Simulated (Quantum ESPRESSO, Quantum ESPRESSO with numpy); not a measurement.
## AlN: pressure against V/V0, fitted and tested on a withheld row

The database entry behind the starting cell differs from later determinations by our own check (inner coordinate u about 0.002 short), so it need not match the best structure at ambient conditions.

System: AlN, 2 Al and 2 N in the cell, space group P6_3mc. Cell as run: a = 3.128, b = 3.128, c = 5.014 Å, angles 90.0, 90.0, 120.0°, 4 atoms. From the study “AlN: band edges against volume”.

Method: DFT PBE, scalar-relativistic, plane waves, PseudoDojo norm-conserving pseudopotentials, table sr-pbe-0.4.1-standard (Quantum ESPRESSO 7.5). Settings shared by all rows: cutoff 84 Ry, 6×6×4 k-mesh. A parabola through the 5 volumes nearest rest with the conduction minimum at Γ gives dE_g/dlnV = -8.29 eV at V/V0 = 1, and the pressures give a bulk modulus of 193 GPa there, so the gap moves by 43 meV/GPa. Semilocal functionals usually give gaps that are too small, and light masses that are too light along with them.

Computed values, one withheld:

| V/V0 | pressure (GPa) |
| --- | --- |
| 0.88 | 31.54 |
| 0.91 | 21.84 |
| 0.94 | 13.47 |
| 0.96 | 8.53 |
| 0.98 | 4.06 |
| 1 | 0.00 |
| 1.02 | -3.67 |
| 1.04 | -7.01 |
| 1.06 | ? |

Choose a law, fit it, and give the withheld pressure (V/V0 = 1.06).

**Law.** The bulk modulus is B = −dP/d ln V, and it changes with volume, so the pressure is fitted as a parabola in u = ln(V/0.98). In symbols, P = c0 + c1 u + c2 u², with pressure in GPa.

**Fit.** Least squares on 8 rows gives c0 = 4.0263, c1 = -209.9 and c2 = 421.273.

```
V/V0          u  computed     fit  computed − fit
0.88   -0.10763     31.54  31.498           0.042
0.91  -0.074108     21.84  21.895          -0.055
0.94  -0.041673     13.47  13.505          -0.035
0.96  -0.020619      8.53   8.533          -0.003
0.98          0      4.06   4.026           0.034
   1   0.020203      0.00  -0.042           0.042
1.02   0.040005     -3.67  -3.697           0.027
1.04   0.059423     -7.01  -6.959          -0.051
```

At V = 0.98, where u = 0, the slope gives B = −dP/d ln V = 210 GPa. The fit crosses zero pressure at u = 0.02, V = 0.9998.

**Prediction.** At V/V0 = 1.06, u = 0.078472, so the law predicts -9.851 GPa. The computed value is -10.03 GPa, 0.179 below the prediction (1.8 % of it). The row lies beyond the fitted rows, so this is an extrapolation. The miss is 4.6 times the rms residual of the fit, 0.039.

Wall times in the study that this comes from, which may hold more runs than are used here (Quantum ESPRESSO's pw.x, PBE, AlN, 4 atoms, cutoff 84 Ry), all on 4 MPI ranks of Arm Neoverse V1, shared host:

| run | k-mesh | dense mesh | runs | wall time |
| --- | --- | --- | --- | --- |
| SCF | 6×6×4 | – | 2 | 6.3 to 9.1 s each |
| cell relaxation | 6×6×4 | – | 10 | 17 to 34 s each |
| states at fixed density | 18×18×8 | 18×18×8 | 7 | 34 to 37 s each |
| bands at fixed density | – | – | 22 | 3.9 to 41 s each |
| states at fixed density | 18×18×10 | 18×18×10 | 2 | 39 to 40 s each |

Each time is that of one step. Some steps read the files of earlier runs, which need not all be listed here.

[Launcher and loader lines and one remark on files are left out of these logs.]

[Logs are printed without paths, hosts, clocks, repeated set-up lines and the standing remarks that a program may print on its own settings, such as how far it seeks lower states.]

[Hosts, paths, dates, database ids (printed as entryN), source tags and the programs' standing remarks are cut or masked in the printed files.]
